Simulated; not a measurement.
# Preparing SrAl2S4 (Cccm) as a host crystal, part 2 of 3

Aim: the runs on the perfect crystal SrAl2S4 (Cccm) that a defect calculation needs first.

Plane-wave PAW DFT, PBEsol; single point of the host's primitive cell on a dense mesh (the session's first sound run).

So far: Set-up; Primitive cell on a dense mesh; Self-consistent run.

**4. Defect free supercell relaxed from its symmetric sites**

This cell, the one that will hold the defects, is built from the relaxed host. Its coarser k-points can move the atoms a little, so it is relaxed from the symmetric sites, as the reference for the test of stability.

This step: plane-wave PAW DFT, PBEsol; relaxation of the defect-free supercell from its symmetric sites.

pristine.symmetric/input.yaml reads:

```yaml
crystal:
  lattice:
    - [0.0, 10.3668170904, 10.4147745214]
    - [5.9170856315, 0.0, 10.4147745214]
    - [5.9170856315, 10.3668170904, 0.0]
  atoms:
    - { symbol: Sr, position: [0.375, 0.875, 0.125] }
    - { symbol: Sr, position: [0.375, 0.875, 0.625] }
    - { symbol: Sr, position: [0.875, 0.375, 0.125] }
    - { symbol: Sr, position: [0.875, 0.375, 0.625] }
    - { symbol: Sr, position: [0.125, 0.625, 0.375] }
    - { symbol: Sr, position: [0.125, 0.625, 0.875] }
    - { symbol: Sr, position: [0.625, 0.125, 0.375] }
    - { symbol: Sr, position: [0.625, 0.125, 0.875] }
    - { symbol: Al, position: [0.1186093923, 0.8813906077, 0.1198136814] }
    - { symbol: Al, position: [0.1186093923, 0.8813906077, 0.6198136814] }
    - { symbol: Al, position: [0.6186093923, 0.3813906077, 0.1198136814] }
    - { symbol: Al, position: [0.6186093923, 0.3813906077, 0.6198136814] }
    - { symbol: Al, position: [0.3813906077, 0.6186093923, 0.3801863186] }
    - { symbol: Al, position: [0.3813906077, 0.6186093923, 0.8801863186] }
    - { symbol: Al, position: [0.8813906077, 0.1186093923, 0.3801863186] }
    - { symbol: Al, position: [0.8813906077, 0.1186093923, 0.8801863186] }
    - { symbol: Al, position: [0.3698136814, 0.1301863186, 0.3686093923] }
    - { symbol: Al, position: [0.3698136814, 0.1301863186, 0.8686093923] }
    - { symbol: Al, position: [0.8698136814, 0.6301863186, 0.3686093923] }
    - { symbol: Al, position: [0.8698136814, 0.6301863186, 0.8686093923] }
    - { symbol: Al, position: [0.1301863186, 0.3698136814, 0.1313906077] }
    - { symbol: Al, position: [0.1301863186, 0.3698136814, 0.6313906077] }
    - { symbol: Al, position: [0.6301863186, 0.8698136814, 0.1313906077] }
    - { symbol: Al, position: [0.6301863186, 0.8698136814, 0.6313906077] }
    - { symbol: S, position: [0.3236361532, 0.6763638468, 0.0910671662] }
    - { symbol: S, position: [0.3236361532, 0.6763638468, 0.5910671662] }
    - { symbol: S, position: [0.8236361532, 0.1763638468, 0.0910671662] }
    - { symbol: S, position: [0.8236361532, 0.1763638468, 0.5910671662] }
    - { symbol: S, position: [0.1763638468, 0.8236361532, 0.4089328338] }
    - { symbol: S, position: [0.1763638468, 0.8236361532, 0.9089328338] }
    - { symbol: S, position: [0.6763638468, 0.3236361532, 0.4089328338] }
    - { symbol: S, position: [0.6763638468, 0.3236361532, 0.9089328338] }
    - { symbol: S, position: [0.3410671662, 0.1589328338, 0.0736361532] }
    - { symbol: S, position: [0.3410671662, 0.1589328338, 0.5736361532] }
    - { symbol: S, position: [0.8410671662, 0.6589328338, 0.0736361532] }
    - { symbol: S, position: [0.8410671662, 0.6589328338, 0.5736361532] }
    - { symbol: S, position: [0.1589328338, 0.3410671662, 0.4263638468] }
    - { symbol: S, position: [0.1589328338, 0.3410671662, 0.9263638468] }
    - { symbol: S, position: [0.6589328338, 0.8410671662, 0.4263638468] }
    - { symbol: S, position: [0.6589328338, 0.8410671662, 0.9263638468] }
    - { symbol: S, position: [0.4174309579, 0.9174309579, 0.3325690421] }
    - { symbol: S, position: [0.4174309579, 0.9174309579, 0.8325690421] }
    - { symbol: S, position: [0.9174309579, 0.4174309579, 0.3325690421] }
    - { symbol: S, position: [0.9174309579, 0.4174309579, 0.8325690421] }
    - { symbol: S, position: [0.0825690421, 0.0825690421, 0.1674309579] }
    - { symbol: S, position: [0.0825690421, 0.0825690421, 0.6674309579] }
    - { symbol: S, position: [0.5825690421, 0.5825690421, 0.1674309579] }
    - { symbol: S, position: [0.5825690421, 0.5825690421, 0.6674309579] }
    - { symbol: S, position: [0.0825690421, 0.5825690421, 0.1674309579] }
    - { symbol: S, position: [0.0825690421, 0.5825690421, 0.6674309579] }
    - { symbol: S, position: [0.5825690421, 0.0825690421, 0.1674309579] }
    - { symbol: S, position: [0.5825690421, 0.0825690421, 0.6674309579] }
    - { symbol: S, position: [0.4174309579, 0.4174309579, 0.3325690421] }
    - { symbol: S, position: [0.4174309579, 0.4174309579, 0.8325690421] }
    - { symbol: S, position: [0.9174309579, 0.9174309579, 0.3325690421] }
    - { symbol: S, position: [0.9174309579, 0.9174309579, 0.8325690421] }
basis:
  ecutwfc: 700
  xc_grid: 2
hamiltonian:
  xc: pbesol
kpoints:
  mp_grid: { grid: [1, 1, 1] }
scf:
  occupations: { method: fermi_dirac, width: 0.01 }
  max_iter: 80
output:
  forces: true
relax:
  f_tol: 0.01
  max_steps: 60
  escape_saddle: false
checkpoint:
  write: "../pristine.symmetric.run"
  compress: false
  write_wavefunctions: false
  write_every: 100000
```

The run is started by

```
> dft run input.yaml --threads 4 --pin off --max-ram 7536MiB --backend cpu --events-out ev --progress --plain --runs-dir out
```

Numbers of over 12 decimals in the logs are rounded to 6 here.

Output:

```text
[... repeated set-up lines and file paths are left out, and long positions are rounded to six places ...]
[...]
Crystal: 56 atoms, lattice volume = 1277.713 Å³
Basis set: ecut = 700 eV, 53781 PW (Γ), exchange–correlation on 256×216×216 points (8 copies of the dense FFT grid, shifted against one another)
Bands: 216, of which v1, the nominal top of the filled ones, is band 160 counted from 1 (159 counted from 0)
Symmetry: 32 space group operations
[...]
k-points: 1
[...]
SCF iter   1: F=—  HF=-64729.603220 eV  |F-HF|=—  |Δ(HF+E_count)|=         —  Δρ=3.69e-3  dr2=2.76e-1  ethr=1.77e-3  ⟨swp⟩=10.0  Hψ=1330  notcnv=0  defer=4
[...]
SCF iter   6: F=-64729.529453 eV  HF=-64729.529453 eV  |F-HF|=2.32e-7  |Δ(HF+E_count)|=   1.83e-6  Δρ=2.57e-6  dr2=1.10e-7  ethr=5.09e-10  ⟨swp⟩=3.0  Hψ=713  notcnv=0
SCF 1 converged in 6 iterations: F = -64729.529453 eV  dr2 = 1.10e-7
[...]
relax step   1: F+E_penalty+E_count = -64729.52945329 eV  Δ(F+E_penalty+E_count) = +0.000e0 eV  max|allowed force component| = 1.445e-2 eV/Å  Δτ_max = 0.0000 Å  (6 SCF iters, dr2 threshold 2.50e-6 eV, accepted)
[...]
iter 1 solved again at ethr=8.36e-9 eV; its pass at ethr=3.10e-3 eV (dr2=2.67e-5 eV) is discarded
[...]
SCF iter   4: F=-64729.529619 eV  HF=-64729.529619 eV  |F-HF|=1.57e-8  |Δ(HF+E_count)|=   5.65e-8  Δρ=9.02e-7  dr2=1.45e-8  ethr=3.13e-11  ⟨swp⟩=4.0  Hψ=668  notcnv=0
SCF 2 converged in 4 iterations: F = -64729.529619 eV  dr2 = 1.45e-8
relax step   2: F+E_penalty+E_count = -64729.52961898 eV  Δ(F+E_penalty+E_count) = -1.657e-4 eV  max|allowed force component| = 9.082e-3 eV/Å  Δτ_max = 0.0012 Å  (4 SCF iters, accepted)
SCF converged after 4 iterations
Free energy (F): -64729.529619 eV
[...]
Internal energy: -64729.529619 eV  (E = F + TS)
E sigma→0 (E₀):  -64729.529619 eV
Fermi energy:    6.337315 eV
[...]
--- Forces (eV/Å), atoms counted from 1 ---
  atom   1  Sr     0.00000000    -0.00000000     0.00000000
  atom   2  Sr     0.00000000     0.00000000     0.00000000
  atom   3  Sr    -0.00000000     0.00000000    -0.00000000
  atom   4  Sr     0.00000000     0.00000000    -0.00000000
  atom   5  Sr     0.00000000     0.00000000     0.00000000
  atom   6  Sr     0.00000000     0.00000000     0.00000000
  atom   7  Sr    -0.00000000     0.00000000    -0.00000000
  atom   8  Sr     0.00000000     0.00000000     0.00000000
  atom   9  Al     0.00160584     0.00908152     0.00000000
  atom  10  Al     0.00160584     0.00908152    -0.00000000
  atom  11  Al     0.00160584     0.00908152     0.00000000
  atom  12  Al     0.00160584     0.00908152     0.00000000
  atom  13  Al    -0.00160584    -0.00908152     0.00000000
  atom  14  Al    -0.00160584    -0.00908152    -0.00000000
  atom  15  Al    -0.00160584    -0.00908152     0.00000000
  atom  16  Al    -0.00160584    -0.00908152     0.00000000
  atom  17  Al    -0.00160584     0.00908152    -0.00000000
  atom  18  Al    -0.00160584     0.00908152     0.00000000
  atom  19  Al    -0.00160584     0.00908152     0.00000000
  atom  20  Al    -0.00160584     0.00908152     0.00000000
  atom  21  Al     0.00160584    -0.00908152     0.00000000
  atom  22  Al     0.00160584    -0.00908152     0.00000000
  atom  23  Al     0.00160584    -0.00908152     0.00000000
  atom  24  Al     0.00160584    -0.00908152    -0.00000000
  atom  25  S      0.00408169    -0.00356442    -0.00000000
  atom  26  S      0.00408169    -0.00356442    -0.00000000
  atom  27  S      0.00408169    -0.00356442    -0.00000000
  atom  28  S      0.00408169    -0.00356442    -0.00000000
  atom  29  S     -0.00408169     0.00356442     0.00000000
  atom  30  S     -0.00408169     0.00356442     0.00000000
  atom  31  S     -0.00408169     0.00356442     0.00000000
  atom  32  S     -0.00408169     0.00356442    -0.00000000
  atom  33  S     -0.00408169    -0.00356442     0.00000000
  atom  34  S     -0.00408169    -0.00356442    -0.00000000
  atom  35  S     -0.00408169    -0.00356442    -0.00000000
  atom  36  S     -0.00408169    -0.00356442    -0.00000000
  atom  37  S      0.00408169     0.00356442     0.00000000
  atom  38  S      0.00408169     0.00356442     0.00000000
  atom  39  S      0.00408169     0.00356442    -0.00000000
  atom  40  S      0.00408169     0.00356442    -0.00000000
[...]
atom  45  S     -0.00000000     0.00000000     0.00194968
  atom  46  S     -0.00000000     0.00000000     0.00194968
  atom  47  S      0.00000000     0.00000000     0.00194968
  atom  48  S      0.00000000     0.00000000     0.00194968
  atom  49  S      0.00000000    -0.00000000     0.00194968
  atom  50  S      0.00000000    -0.00000000     0.00194968
  atom  51  S     -0.00000000     0.00000000     0.00194968
  atom  52  S     -0.00000000     0.00000000     0.00194968
  atom  53  S      0.00000000     0.00000000    -0.00194968
  atom  54  S     -0.00000000     0.00000000    -0.00194968
  atom  55  S     -0.00000000     0.00000000    -0.00194968
  atom  56  S     -0.00000000     0.00000000    -0.00194968
  max |Σ_I F_I| component: 2.04e-17 eV/Å
--- Relaxed structure (2 steps of the walk, 2 accepted, 0 SCFs on fresh bases) ---
  F+E_penalty+E_count = -64729.52961898 eV   max|allowed force component| = 9.082e-3 eV/Å
  atoms:
    - { symbol: Sr, position: [0.375, 0.875, 0.125] }
    - { symbol: Sr, position: [0.375, 0.875, 0.625] }
    - { symbol: Sr, position: [0.875, 0.375, 0.125] }
    - { symbol: Sr, position: [0.875, 0.375, 0.625] }
    - { symbol: Sr, position: [0.125, 0.625, 0.375] }
    - { symbol: Sr, position: [0.125, 0.625, 0.875] }
    - { symbol: Sr, position: [0.625, 0.125, 0.375] }
    - { symbol: Sr, position: [0.625, 0.125, 0.875] }
    - { symbol: Al, position: [0.118716, 0.881284, 0.119806] }
    - { symbol: Al, position: [0.118716, 0.881284, 0.619806] }
    - { symbol: Al, position: [0.618716, 0.381284, 0.119806] }
    - { symbol: Al, position: [0.618716, 0.381284, 0.619806] }
    - { symbol: Al, position: [0.381284, 0.618716, 0.380194] }
    - { symbol: Al, position: [0.381284, 0.618716, 0.880194] }
    - { symbol: Al, position: [0.881284, 0.118716, 0.380194] }
    - { symbol: Al, position: [0.881284, 0.118716, 0.880194] }
    - { symbol: Al, position: [0.369806, 0.130194, 0.368716] }
    - { symbol: Al, position: [0.369806, 0.130194, 0.868716] }
    - { symbol: Al, position: [0.869806, 0.630194, 0.368716] }
    - { symbol: Al, position: [0.869806, 0.630194, 0.868716] }
    - { symbol: Al, position: [0.130194, 0.369806, 0.131284] }
    - { symbol: Al, position: [0.130194, 0.369806, 0.631284] }
    - { symbol: Al, position: [0.630194, 0.869806, 0.131284] }
    - { symbol: Al, position: [0.630194, 0.869806, 0.631284] }
    - { symbol: S, position: [0.323700, 0.676300, 0.091058] }
    - { symbol: S, position: [0.323700, 0.676300, 0.591058] }
    - { symbol: S, position: [0.823700, 0.176300, 0.091058] }
    - { symbol: S, position: [0.823700, 0.176300, 0.591058] }
    - { symbol: S, position: [0.176300, 0.823700, 0.408942] }
    - { symbol: S, position: [0.176300, 0.823700, 0.908942] }
    - { symbol: S, position: [0.676300, 0.323700, 0.408942] }
    - { symbol: S, position: [0.676300, 0.323700, 0.908942] }
    - { symbol: S, position: [0.341058, 0.158942, 0.073700] }
    - { symbol: S, position: [0.341058, 0.158942, 0.573700] }
    - { symbol: S, position: [0.841058, 0.658942, 0.073700] }
    - { symbol: S, position: [0.841058, 0.658942, 0.573700] }
    - { symbol: S, position: [0.158942, 0.341058, 0.426300] }
    - { symbol: S, position: [0.158942, 0.341058, 0.926300] }
    - { symbol: S, position: [0.658942, 0.841058, 0.426300] }
    - { symbol: S, position: [0.658942, 0.841058, 0.926300] }
    - { symbol: S, position: [0.417464, 0.917464, 0.332536] }
    - { symbol: S, position: [0.417464, 0.917464, 0.832536] }
    - { symbol: S, position: [0.917464, 0.417464, 0.332536] }
    - { symbol: S, position: [0.917464, 0.417464, 0.832536] }
    - { symbol: S, position: [0.082536, 0.082536, 0.167464] }
    - { symbol: S, position: [0.082536, 0.082536, 0.667464] }
    - { symbol: S, position: [0.582536, 0.582536, 0.167464] }
    - { symbol: S, position: [0.582536, 0.582536, 0.667464] }
    - { symbol: S, position: [0.082536, 0.582536, 0.167464] }
    - { symbol: S, position: [0.082536, 0.582536, 0.667464] }
    - { symbol: S, position: [0.582536, 0.082536, 0.167464] }
    - { symbol: S, position: [0.582536, 0.082536, 0.667464] }
    - { symbol: S, position: [0.417464, 0.417464, 0.332536] }
    - { symbol: S, position: [0.417464, 0.417464, 0.832536] }
    - { symbol: S, position: [0.917464, 0.917464, 0.332536] }
    - { symbol: S, position: [0.917464, 0.917464, 0.832536] }
```

Wall time 11 s (4 threads of Intel Xeon Platinum 8559C (Emerald Rapids), shared host); peak memory 2.5 GiB.

No atom moved by 0.005 Å in the relaxation.

(Continued in part 3 of 3.)

[Logs are printed without paths, hosts, clocks, repeated set-up lines and the standing remarks that a program may print on its own settings, such as how far it seeks lower states.]

[Hosts, paths, dates, database ids (printed as entryN), source tags and the programs' standing remarks are cut or masked in the printed files.]

[Runs of the host that timed out are not shown.]

[For some hosts the program warned that the k-mesh of the response run may be too coarse for force constants and the static dielectric constant; such warnings are not always shown.]
